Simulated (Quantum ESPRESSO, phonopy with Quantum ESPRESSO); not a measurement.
# MgO (Periclase): linear response and finite displacements, part 2 of 4

Do displaced supercells give the phonons of MgO (Periclase) that linear response gives?

Quantum ESPRESSO 7.5; DFT LDA, scalar-relativistic, plane waves, PseudoDojo norm-conserving pseudopotentials.

So far. Step 2 (A probe with smearing): A gap of 4.7 eV opens on this mesh, so the crystal is taken as an insulator; the start stands at -6.5 GPa. Step 4 (Self-consistent run for the response): The cell stands at -0.064 GPa, close enough for phonons. The relaxed cell has a = 4.160 Å (conventional setting).

The database entry behind the starting cell differs from later determinations by our own check (about 0.1 % long), so it need not match the best structure at ambient conditions.

## 5. Phonons on a q mesh

Linear response treats each wavevector in the unit cell, with no supercell; the 2×2×2 mesh fixes the range of the force constants to be had.

Contents of ph.in:

```
phonons
&INPUTPH
  prefix = 'x'
  outdir = './tmp'
  fildyn = 'x.dyn'
  tr2_ph = 1.0d-18
  epsil  = .true.
  ldisp  = .true.
  nq1    = 2
  nq2    = 2
  nq3    = 2
/
```

Run with:

```console
> OMP_NUM_THREADS=1 mpirun -n 4 ph.x -nk 4 -in ph.in > ph.out
```

Numbers of over 12 decimals in the logs are rounded to 6 here.

Log:

```text
[banners, grids, parts of the stress and lines that vanish by symmetry left out]
[banner, memory and clock lines left out]
Program PHONON v.7.5

     ./tmp/x.save/

     IMPORTANT: XC functional enforced from input :
     Exchange-correlation= PW
                           (   1   4   0   0   0   0   0)
     Any further DFT definition will be discarded
     Please, verify this is what you really want

     G-vector sticks info

     Reading collected, re-writing distributed wavefunctions in ./tmp/

     Dynamical matrices for ( 2, 2, 2)  uniform grid of q-points
     (   3 q-points):
       N         xq(1)         xq(2)         xq(3)
       1   0.000000000   0.000000000   0.000000000
       2   0.353553391  -0.353553391   0.353553391
       3   0.000000000  -0.707106781   0.000000000

     Number and degeneracy of irreps per q-point
       N         xq(1)         xq(2)         xq(3)   N irreps
       1   0.000000000   0.000000000   0.000000000       2
        3   3
       2   0.353553391  -0.353553391   0.353553391       4
        1   2   1   2
       3   0.000000000  -0.707106781   0.000000000       4
        1   1   2   2

     Calculation of q =    0.0000000   0.0000000   0.0000000

     phonons

     bravais-lattice index     =            0
     lattice parameter (alat)  =       5.5592  a.u.
     unit-cell volume          =     121.4838 (a.u.)^3
     number of atoms/cell      =            2
     number of atomic types    =            2
     kinetic-energy cut-off    =      84.0000  Ry
     charge density cut-off    =     336.0000  Ry
     convergence threshold     =      1.0E-18
     beta                      =       0.7000
     number of iterations used =            4
     Exchange-correlation= PW
                           (   1   4   0   0   0   0   0)

     celldm(1)=    5.55919  celldm(2)=    0.00000  celldm(3)=    0.00000
     celldm(4)=    0.00000  celldm(5)=    0.00000  celldm(6)=    0.00000

     crystal axes: (cart. coord. in units of alat)
               a(1) = ( -0.7071  0.0000  0.7071 )
               a(2) = (  0.0000  0.7071  0.7071 )
               a(3) = ( -0.7071  0.7071  0.0000 )

     reciprocal axes: (cart. coord. in units 2 pi/alat)
               b(1) = ( -0.7071 -0.7071  0.7071 )
               b(2) = (  0.7071  0.7071  0.7071 )
               b(3) = ( -0.7071  0.7071 -0.7071 )

     Atoms inside the unit cell:

     Cartesian axes

     site n.  atom      mass           positions (alat units)
        1  Mg     24.3050   tau(    1) = (    0.00000    0.00000    0.00000  )
        2  O      15.9990   tau(    2) = (   -0.70711    0.70711    0.70711  )

     Computing dynamical matrix for
                    q = (   0.0000000   0.0000000   0.0000000 )

     49 Sym.Ops. (with q -> -q+G )

     G cutoff =  263.0279  (  12627 G-vectors)     FFT grid: ( 36, 36, 36)
     number of k points=    47

     PseudoPot. # 1 for Mg read from file:
     ./pseudo/Mg.upf
     Pseudo is Norm-conserving, Zval = 10.0

     PseudoPot. # 2 for O  read from file:
     ./pseudo/O.upf
     Pseudo is Norm-conserving + core correction, Zval =  6.0

     Mode symmetry, O_h (m-3m)  point group:

     Electric field:
     Dielectric constant
     Born effective charges in two ways

     Atomic displacements:
     There are    2 irreducible representations

     Representation     1      3 modes -  To be done

     Representation     2      3 modes -  To be done

     Alpha used in Ewald sum =   2.8000

     Electric Fields Calculation

      iter #   1   av.it.:   6.1
      thresh= 1.000E-02 alpha_mix =  0.700 |ddv_scf|^2 =  1.726E-08

      [... iterations left out ...]
      iter #   7   av.it.:  12.0
      thresh= 1.532E-10 alpha_mix =  0.700 |ddv_scf|^2 =  4.525E-20

     End of electric fields calculation

          Dielectric constant in cartesian axis

          (       3.170864698       0.000000000      -0.000000000 )
          (      -0.000000000       3.170864698       0.000000000 )
          (       0.000000000       0.000000000       3.170864698 )

          Effective charges (d Force / dE) in cartesian axis without acoustic sum rule applied (asr)

           atom    1  Mg    Mean Z*:        1.97192
      Ex  (        1.97192        0.00000        0.00000 )
      Ey  (        0.00000        1.97192       -0.00000 )
      Ez  (        0.00000       -0.00000        1.97192 )
           atom    2  O     Mean Z*:       -1.97148
      Ex  (       -1.97148        0.00000        0.00000 )
      Ey  (        0.00000       -1.97148       -0.00000 )
      Ez  (        0.00000       -0.00000       -1.97148 )

          Effective charges Sum: Mean:        0.00043
              0.00043        0.00000        0.00000
              0.00000        0.00043       -0.00000
              0.00000       -0.00000        0.00043

          Effective charges (d Force / dE) in cartesian axis with asr applied:
           atom    1  Mg    Mean Z*:        1.97170
      E*x (        1.97170       -0.00000       -0.00000 )
      E*y (       -0.00000        1.97170        0.00000 )
      E*z (       -0.00000        0.00000        1.97170 )
           atom    2  O     Mean Z*:       -1.97170
      E*x (       -1.97170        0.00000        0.00000 )
      E*y (        0.00000       -1.97170       -0.00000 )
      E*z (        0.00000       -0.00000       -1.97170 )

     Representation #   1 modes #   1   2   3

     Self-consistent Calculation

      iter #   1   av.it.:   7.0
      thresh= 1.000E-02 alpha_mix =  0.700 |ddv_scf|^2 =  1.123E-06

      [... iterations left out ...]
      iter #   7   av.it.:  12.5
      thresh= 4.574E-10 alpha_mix =  0.700 |ddv_scf|^2 =  9.032E-20

     End of self-consistent calculation

     Convergence has been achieved

     Representation #   2 modes #   4   5   6

     Self-consistent Calculation

      iter #   1   av.it.:   7.8
      thresh= 1.000E-02 alpha_mix =  0.700 |ddv_scf|^2 =  4.370E-06

      [... iterations left out ...]
      iter #   8   av.it.:  12.3
      thresh= 1.764E-10 alpha_mix =  0.700 |ddv_scf|^2 =  5.453E-21

     End of self-consistent calculation

     Convergence has been achieved

     Number of q in the star =    1
     List of q in the star:
          1   0.000000000   0.000000000   0.000000000

          Dielectric constant in cartesian axis

          (       3.170864698       0.000000000      -0.000000000 )
          (      -0.000000000       3.170864698       0.000000000 )
          (       0.000000000       0.000000000       3.170864698 )

          Effective charges (d Force / dE) in cartesian axis without acoustic sum rule applied (asr)

           atom    1  Mg    Mean Z*:        1.97192
      Ex  (        1.97192        0.00000        0.00000 )
      Ey  (        0.00000        1.97192       -0.00000 )
      Ez  (        0.00000       -0.00000        1.97192 )
           atom    2  O     Mean Z*:       -1.97148
      Ex  (       -1.97148        0.00000        0.00000 )
      Ey  (        0.00000       -1.97148       -0.00000 )
      Ez  (        0.00000       -0.00000       -1.97148 )

          Effective charges Sum: Mean:        0.00043
              0.00043        0.00000        0.00000
              0.00000        0.00043       -0.00000
              0.00000       -0.00000        0.00043

          Effective charges (d Force / dE) in cartesian axis with asr applied:
           atom    1  Mg    Mean Z*:        1.97170
      E*x (        1.97170       -0.00000       -0.00000 )
      E*y (       -0.00000        1.97170        0.00000 )
      E*z (       -0.00000        0.00000        1.97170 )
           atom    2  O     Mean Z*:       -1.97170
      E*x (       -1.97170        0.00000        0.00000 )
      E*y (        0.00000       -1.97170       -0.00000 )
      E*z (        0.00000       -0.00000       -1.97170 )

          Effective charges (d P / du) in cartesian axis

           atom      1Mg
      Px  (        1.97192       -0.00000       -0.00000 )
      Py  (       -0.00000        1.97192       -0.00000 )
      Pz  (       -0.00000        0.00000        1.97192 )
           atom      2O
      Px  (       -1.97149       -0.00000       -0.00000 )
      Py  (       -0.00000       -1.97149       -0.00000 )
      Pz  (       -0.00000       -0.00000       -1.97149 )

     Diagonalizing the dynamical matrix

     q = (    0.000000000   0.000000000   0.000000000 )

 **************************************************************************
     freq (    1) =       0.096062 [THz] =       3.204293 [cm-1]
     freq (    2) =       0.096062 [THz] =       3.204293 [cm-1]
     freq (    3) =       0.096062 [THz] =       3.204293 [cm-1]
     freq (    4) =      12.266243 [THz] =     409.157834 [cm-1]
     freq (    5) =      12.266243 [THz] =     409.157834 [cm-1]
     freq (    6) =      12.266243 [THz] =     409.157834 [cm-1]
 **************************************************************************

     Mode symmetry, O_h (m-3m)  point group:

     freq (   1-   3) =          3.2  [cm-1]   --> T_1u G_15  G_4- I
     freq (   4-   6) =        409.2  [cm-1]   --> T_1u G_15  G_4- I

     Calculation of q =    0.3535534  -0.3535534   0.3535534
     [... set-up and bands at k+q left out ...]

     Mode symmetry, D_3d (-3m)  point group:

     Atomic displacements:
     There are    4 irreducible representations

     Representation     1      1 modes -  To be done

     Representation     2      2 modes -  To be done

     Representation     3      1 modes -  To be done

     Representation     4      2 modes -  To be done

     Message from routine init_vloc:
     Interpolation table for Vloc re-allocated

     Alpha used in Ewald sum =   2.8000

     Representation #   1 mode #   1

     Self-consistent Calculation

      iter #   1   av.it.:   7.0
      thresh= 1.000E-02 alpha_mix =  0.700 |ddv_scf|^2 =  1.535E-04

      [... iterations left out ...]
      iter #   9   av.it.:  10.7
      thresh= 1.146E-10 alpha_mix =  0.700 |ddv_scf|^2 =  4.632E-20

     End of self-consistent calculation

     Convergence has been achieved

     Representation #   2 modes #   2   3

     Self-consistent Calculation

[...]
[... iterations left out ...]
[...]
End of self-consistent calculation

     Convergence has been achieved

     Representation #   3 mode #   4

     Self-consistent Calculation

[...]
[... iterations left out ...]
[...]
End of self-consistent calculation

     Convergence has been achieved

     Representation #   4 modes #   5   6

     Self-consistent Calculation

[...]
[... iterations left out ...]
[...]
End of self-consistent calculation

     Convergence has been achieved

     Number of q in the star =    4
     List of q in the star:
          1   0.353553391  -0.353553391   0.353553391
          2   0.353553391   0.353553391  -0.353553391
          3  -0.353553391  -0.353553391  -0.353553391
          4   0.353553391  -0.353553391  -0.353553391

     Diagonalizing the dynamical matrix

     q = (    0.353553391  -0.353553391   0.353553391 )

 **************************************************************************
     freq (    1) =       8.536942 [THz] =     284.761728 [cm-1]
     freq (    2) =       8.536942 [THz] =     284.761728 [cm-1]
     freq (    3) =      11.113329 [THz] =     370.700741 [cm-1]
     freq (    4) =      11.113329 [THz] =     370.700741 [cm-1]
     freq (    5) =      16.540445 [THz] =     551.729854 [cm-1]
     freq (    6) =      17.275136 [THz] =     576.236519 [cm-1]
 **************************************************************************

     Mode symmetry, D_3d (-3m)  point group:

     freq (   1-   2) =        284.8  [cm-1]   --> E_u  L_3'
     freq (   3-   4) =        370.7  [cm-1]   --> E_g  L_3
     freq (   5-   5) =        551.7  [cm-1]   --> A_2u L_2'
     freq (   6-   6) =        576.2  [cm-1]   --> A_1g L_1

     Calculation of q =    0.0000000  -0.7071068   0.0000000
     [... set-up and bands at k+q left out ...]

     Mode symmetry, D_4h(4/mmm) point group:

     Atomic displacements:
     There are    4 irreducible representations

     Representation     1      1 modes -  To be done

     Representation     2      1 modes -  To be done

     Representation     3      2 modes -  To be done

     Representation     4      2 modes -  To be done

     Alpha used in Ewald sum =   2.8000

     Representation #   1 mode #   1

     Self-consistent Calculation

[...]
[... iterations left out ...]
[...]
End of self-consistent calculation

     Convergence has been achieved

     Representation #   2 mode #   2

     Self-consistent Calculation

[...]
[... iterations left out ...]
[...]
End of self-consistent calculation

     Convergence has been achieved

     Representation #   3 modes #   3   4

     Self-consistent Calculation

      iter #   1   av.it.:   7.0
      thresh= 1.000E-02 alpha_mix =  0.700 |ddv_scf|^2 =  4.388E-06

      [... iterations left out ...]
      iter #   8   av.it.:  11.6
      thresh= 1.905E-10 alpha_mix =  0.700 |ddv_scf|^2 =  1.592E-20

     End of self-consistent calculation

     Convergence has been achieved

     Representation #   4 modes #   5   6

     Self-consistent Calculation

      iter #   1   av.it.:   8.0
      thresh= 1.000E-02 alpha_mix =  0.700 |ddv_scf|^2 =  1.431E-05

      [... iterations left out ...]
      iter #   8   av.it.:  11.5
      thresh= 5.968E-10 alpha_mix =  0.700 |ddv_scf|^2 =  3.632E-20

     End of self-consistent calculation

     Convergence has been achieved

     Number of q in the star =    3
     List of q in the star:
          1   0.000000000  -0.707106781   0.000000000
          2  -0.707106781   0.000000000  -0.000000000
          3  -0.000000000  -0.000000000   0.707106781

     Diagonalizing the dynamical matrix

     q = (    0.000000000  -0.707106781   0.000000000 )

 **************************************************************************
     freq (    1) =       8.772573 [THz] =     292.621531 [cm-1]
     freq (    2) =       8.772573 [THz] =     292.621531 [cm-1]
     freq (    3) =      12.996178 [THz] =     433.505848 [cm-1]
     freq (    4) =      13.726280 [THz] =     457.859433 [cm-1]
     freq (    5) =      13.726280 [THz] =     457.859433 [cm-1]
     freq (    6) =      16.606823 [THz] =     553.943984 [cm-1]
 **************************************************************************

     Mode symmetry, D_4h(4/mmm) point group:

     freq (   1-   2) =        292.6  [cm-1]   --> E_u  X_5' M_5'
     freq (   3-   3) =        433.5  [cm-1]   --> A_2u X_4' M_4'
     freq (   4-   5) =        457.9  [cm-1]   --> E_u  X_5' M_5'
     freq (   6-   6) =        553.9  [cm-1]   --> A_2u X_4' M_4'
```

Wall time 3.3 min (4 MPI ranks of Intel Xeon at 2.60GHz (Ice Lake), shared host); 13 min of CPU time.

Read from the output:

* miss of the charge sum rule: 4.40e-4 e
* largest acoustic frequency at the zone centre before the sum rule: 3.2 cm⁻¹
* highest optical zone-centre mode (no LO-TO term): 409.2 cm⁻¹
* lowest optical zone-centre mode: 409.2 cm⁻¹
* mean high-frequency dielectric constant: 3.171
* largest Born charge in size (third of the trace): 1.972 e
* lowest mode on the q mesh (acoustic ones at the zone centre apart): 284.8 cm⁻¹

Frequencies (cm⁻¹) at each irreducible wavevector; negative means imaginary. Frequencies by wavevector:

```
q (fractions)  star  mode 1  mode 2  mode 3  mode 4  mode 5  mode 6
        0 0 0     1     3.2     3.2     3.2   409.2   409.2   409.2
     0 0 -0.5     4   284.8   284.8   370.7   370.7   551.7   576.2
  0 -0.5 -0.5     3   292.6   292.6   433.5   457.9   457.9   553.9
```

Born charge (rows field, columns displacement), before the sum rule (e), principal values of the symmetric part by kind of site:

```
atom  atoms with these values    low  middle   high   mean
 Mg1                        1   1.97    1.97   1.97   1.97
  O2                        1  -1.97   -1.97  -1.97  -1.97
```

In full for O2:

```
-1.97  0.00  0.00
 0.00 -1.97  0.00
 0.00  0.00 -1.97
```

High-frequency dielectric tensor:

```
3.17 0.00 0.00
0.00 3.17 0.00
0.00 0.00 3.17
```

The acoustic modes at Γ come out as far as 3.2 cm⁻¹ from zero, where they should vanish, a small numerical error; the Born charges miss their sum rule by 4.4e-4 e, which is good.

## 6. Fourier transform to real space

The dynamical matrices of the mesh are Fourier-transformed to force constants in real space, after the long-range dipole part is taken out.

Contents of q2r.in:

```
&INPUT
  fildyn = 'x.dyn'
  zasr   = 'simple'
  flfrc  = 'x.fc'
/
```

Run with:

```console
> q2r.x < q2r.in > q2r.out
```

Log:

```text
[banners, grids, parts of the stress and lines that vanish by symmetry left out]
[banner, memory and clock lines left out]
Program Q2R v.7.5

  reading grid info from file x.dyn0

  reading force constants from file x.dyn1
 macroscopic fields = T
   3.17086  -0.00000   0.00000
   0.00000   3.17086   0.00000
[...]
na=            1
[...]
na=            2
[...]
0.00000  -1.97148  -0.00000
   0.00000  -0.00000  -1.97148
  alpha Ewald:   0.782821
  nqs=            1
 q=   0.00000000  0.00000000  0.00000000
  reading force constants from file x.dyn2
  alpha Ewald:   0.782821
  nqs=            4
 q=   0.35355339 -0.35355339  0.35355339
[...]
reading force constants from file x.dyn3
  alpha Ewald:   0.782821
  nqs=            3
[...]
q=  -0.70710678  0.00000000 -0.00000000
 q=  -0.00000000 -0.00000000  0.70710678

      q-space grid ok, #points =    8

      fft-check warning: sum of imaginary terms = 5.738276E-09
```

Wall time 0.63 s (1 thread).

## 7. Interpolated phonon bands

From the force constants any wavevector is cheap; points of the mesh come back as solved, but for the sum rule and, in polar crystals, the LO-TO term at Γ; the rest is interpolation.

Contents of matdyn.in:

```
&INPUT
  asr              = 'simple'
  flfrc            = 'x.fc'
  flfrq            = 'x.freq'
  flvec            = 'x.modes'
  q_in_band_form   = .true.
  q_in_cryst_coord = .true.
/
8
  0.0000000   0.0000000   0.0000000  12  ! GAMMA
  0.0000000   0.5000000   0.5000000  12  ! X
  0.0000000   0.6250000   0.3750000   1  ! U
 -0.3750000   0.3750000   0.0000000  12  ! K
  0.0000000   0.0000000   0.0000000  12  ! GAMMA
  0.0000000   0.5000000   0.0000000  12  ! L
 -0.2500000   0.5000000   0.2500000  12  ! W
  0.0000000   0.5000000   0.5000000   1  ! X
```

Run with:

```console
> matdyn.x -in matdyn.in > matdyn.out
```

Log:

```text
[banner, memory and clock lines left out]
Program MATDYN v.7.5

 mass for atomic type   1 not given; uses mass from file x.fc
 mass for atomic type   2 not given; uses mass from file x.fc
```

Wall time 0.61 s (1 thread).

Numbers from this step:

```yaml
lowest_frequency_on_the_path: 0 cm⁻¹
```

Matdyn.x, sum rule simple. Phonon branches along the path, in cm⁻¹:

```
    point  branch 1  branch 2  branch 3  branch 4  branch 5  branch 6
        Γ         0         0         0       409       409       718
  halfway       221       221       346       432       432       626
        X       293       293       434       458       458       554
  halfway       290       326       428       451       466       543
        U       285       398       411       432       483       517
jump to K       285       398       411       432       483       517
  halfway       231       253       364       373       440       646
        Γ         0         0         0       409       409       718
  halfway       195       195       330       394       394       683
        L       285       285       371       371       552       576
  halfway       291       331       407       439       492       540
        W       352       382       382       439       496       496
  halfway       320       323       422       451       468       534
        X       293       293       434       458       458       554
```

The phonon branches as a text plot (rows in cm⁻¹):

```
    703 |****                      *********
    673 |    *                   **         **
    643 |     *                 *             **
    613 |      **              *                *
    583 |        *            *                  ***
    553 |         ******     *                   ******       ***
    523 |               **  *                       ** **   **
    493 |                ****                   *     * *****
    463 |         *******    ***               *       *     ****
    433 |    ****************** ***           *      ******** ***
    404 |****    *       ****  *   ***********      ***  * ***
    374 |       *        *  *******          ********   ****
    344 |      *        *    *              *         ** *****
    314 |     *       **      *  *                  ** **    ***
    284 |         ************ *           *    *******         *
    254 |    *  **            *** *           **
    224 |      *                **        *  *
    194 |   * *                  * *        *
    164 |    *                    *      * *
    135 |  **                      **     *
    105 |                               **
     75 | **                        *** *
     45 | *                          **
     15 |*                             *
         Γ           X  U|K            Γ         L        W     X
```

All branches are real along the path.

(Part 2 of 4 ends here.)

[Host names and launcher messages were left out of these logs when they were recorded.]

[Logs are printed without paths, hosts, clocks, repeated set-up lines and the standing remarks that a program may print on its own settings, such as how far it seeks lower states.]

[Hosts, paths, dates, database ids (printed as entryN), source tags and the programs' standing remarks are cut or masked in the printed files.]
